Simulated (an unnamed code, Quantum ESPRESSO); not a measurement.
# Li2O (Fm-3m): modes at Γ and the response to a field, part 2 of 2

Wanted: the vibrations of Li2O (Fm-3m) at Γ, by two programs.

Quantum ESPRESSO 7.5; DFT LDA, scalar-relativistic, plane waves, GBRV ultrasoft pseudopotentials.

So far, mean static dielectric tensor (ions relaxed, fixed cell): step 7 (modes with the sum rule) 6.86; step 13 (cross-check with the unnamed code, LDA PseudoDojo norm-conserving) 6.94.

### Step 14. Side by side: QE GBRV and the unnamed code, PseudoDojo

Worked out from the results:

```yaml
root_mean_square_difference: 3.33 cm⁻¹
largest_difference: 4.22 cm⁻¹
```

Frequencies side by side, by row:

```
q (reciprocal lattice)  mode  QE GBRV (cm⁻¹)  unnamed, PseudoDojo (cm⁻¹)
                 0 0 0     1               0                          0
                 0 0 0     2               0                          0
                 0 0 0     3               0                          0
                 0 0 0     4           481.6                      477.4
                 0 0 0     5           481.6                      477.4
                 0 0 0     6           481.6                      477.4
                 0 0 0     7           562.3                      560.2
                 0 0 0     8           562.3                      560.2
                 0 0 0     9           562.4                      560.2
```

The two runs side by side. Further quantities:

```
                                                                               quantity  QE GBRV  unnamed, PseudoDojo
                                                                                mean ε∞    2.911               2.898
largest Born charge in size (e; the first before, the second after the charge sum rule)    1.778               1.779
                                                       summed IR intensity ((D/Å)²/amu)     29.3               29.48
```

At the zone centre the largest difference (acoustic modes at Γ apart) is 0.8 % of the highest mode.

### Step 15. Cross-check with the unnamed code

The same cell goes through another code, with its own cutoff. It uses its own PAW datasets, so the potentials differ. Its k mesh is centred on Γ.

This step: DFT LDA, scalar-relativistic, plane waves, PAW (unnamed code).

input.yaml reads:

```yaml
crystal:
  lattice:
    - [1.5900156392, 0.9179959577, 2.596484666]
    - [-1.5900156392, 0.9179959577, 2.596484666]
    - [0.0, -1.8359919143, 2.5964846664]
  atoms:
    - { symbol: Li, position: [0.25, 0.25, 0.25] }
    - { symbol: Li, position: [0.75, 0.75, 0.75] }
    - { symbol: O, position: [0.0, 0.0, 0.0] }
kpoints:
  mp_grid: { grid: [12, 12, 12] }
hamiltonian:
  xc: lda
scf:
  occupations: { method: fixed }
output:
  eigenvalues: true
phonons:
  method: dfpt
  dielectric: true
  rigid_motions: translations
```

Command:

```console
$ dft run input.yaml --threads 8 --pin off --max-ram 16384MiB --backend cpu --events-out ev --progress --plain --runs-dir out
```

It took 2.6 s on 8 threads of Arm Neoverse V2, shared host; peak memory 0.45 GiB.

Read from the output:

```
gap on the k-mesh                                : 4.955 eV
sum-rule residual before enforcement             : 1.87e-4 eV/Å²
miss of the charge sum rule                      : 7.02e-6 e
highest optical zone-centre mode (no LO-TO term) : 559.9 cm⁻¹
lowest optical zone-centre mode                  : 476.8 cm⁻¹
mean high-frequency dielectric constant          : 2.909
largest Born charge in size (third of the trace) : 1.774 e
mean static dielectric constant                  : 6.940
highest mode moved by the LO-TO term             : 736.4 cm⁻¹
```

Transverse modes. Infrared lines, with heights relative to the strongest:

```
position (cm⁻¹)  label  IR intensity ((D/Å)²/amu), degenerate modes summed, relative
            477    T1u                                                           100
            560    T2g                                                           0.0
```

### Step 16. Side by side: QE GBRV and the unnamed code, PAW

Numbers from this step:

```yaml
root_mean_square_difference: 3.86 cm⁻¹
largest_difference: 4.85 cm⁻¹
```

Frequencies side by side, by row:

```
q (reciprocal lattice)  mode  QE GBRV (cm⁻¹)  unnamed, PAW (cm⁻¹)
                 0 0 0     1               0                   0
                 0 0 0     2               0                   0
                 0 0 0     3               0                   0
                 0 0 0     4           481.6               476.8
                 0 0 0     5           481.6               476.8
                 0 0 0     6           481.6               476.8
                 0 0 0     7           562.3               559.9
                 0 0 0     8           562.3               559.9
                 0 0 0     9           562.4               559.9
```

The two runs side by side. Further quantities:

```
                                                                               quantity  QE GBRV  unnamed, PAW
                                                                                mean ε∞    2.911        2.909
largest Born charge in size (e; the first before, the second after the charge sum rule)    1.778        1.774
                                                       summed IR intensity ((D/Å)²/amu)     29.3        29.31
```

At the zone centre the largest difference (acoustic modes at Γ apart) is 0.9 % of the highest mode.

### Step 17. Summary of results

| Quantity | Value |
| --- | --- |
| space group after relaxation | Fm-3m |
| volume per atom | 7.58 Å³ |
| gap on the k-mesh | 4.96 eV |
| highest optical zone-centre mode (no LO-TO term) | 562.4 cm⁻¹ |
| lowest optical zone-centre mode | 481.6 cm⁻¹ |
| highest mode moved by the LO-TO term | 739.4 cm⁻¹ |
| mean high-frequency dielectric constant | 2.91 |
| largest Born charge in size (third of the trace) | 1.78 e |
| mean static dielectric constant | 6.86 |
| imaginary optical modes at the zone centre (no q mesh in this session) | none |
| largest difference from the unnamed code, PseudoDojo | 4.22 cm⁻¹ |

**Reading.** At the LDA level the optical modes of Li2O (Fm-3m) at the zone centre (no LO-TO term) run from 482 to 562 cm⁻¹. Along the directions run, the highest mode that the macroscopic field moves lies at 739 cm⁻¹. Lattice motion raises the mean dielectric constant from 2.910 to 6.859. The Born charge of Li is 0.8826 e against a formal charge of +1, somewhat under it. Of the 6 optical modes, 3 are infrared active alone and 3 are Raman active alone; inversion symmetry keeps the two sets apart. QE GBRV and the unnamed code, PseudoDojo differ by 3.3 cm⁻¹ in the root mean square and by 4.2 cm⁻¹ at most, 0.8 % of the highest mode compared (acoustic modes at Γ left out); the two use different potentials, and the cell was not relaxed for the second set. QE GBRV and the unnamed code, PAW differ by 3.9 cm⁻¹ in the root mean square and by 4.8 cm⁻¹ at most, 0.9 % of the highest mode compared (acoustic modes at Γ left out); the two use different potentials, and the cell was not relaxed for the second set. These are harmonic frequencies at zero temperature: anharmonic shifts and linewidths and thermal expansion are left out. The LDA runs differ in the fit of the correlation energy, Perdew-Zunger in some and Perdew-Wang in others.

[Host names and launcher messages were left out of these logs when they were recorded.]

[Logs are printed without paths, hosts, clocks, repeated set-up lines and the standing remarks that a program may print on its own settings, such as how far it seeks lower states.]

[Hosts, paths, dates, database ids (printed as entryN), source tags and the programs' standing remarks are cut or masked in the printed files.]
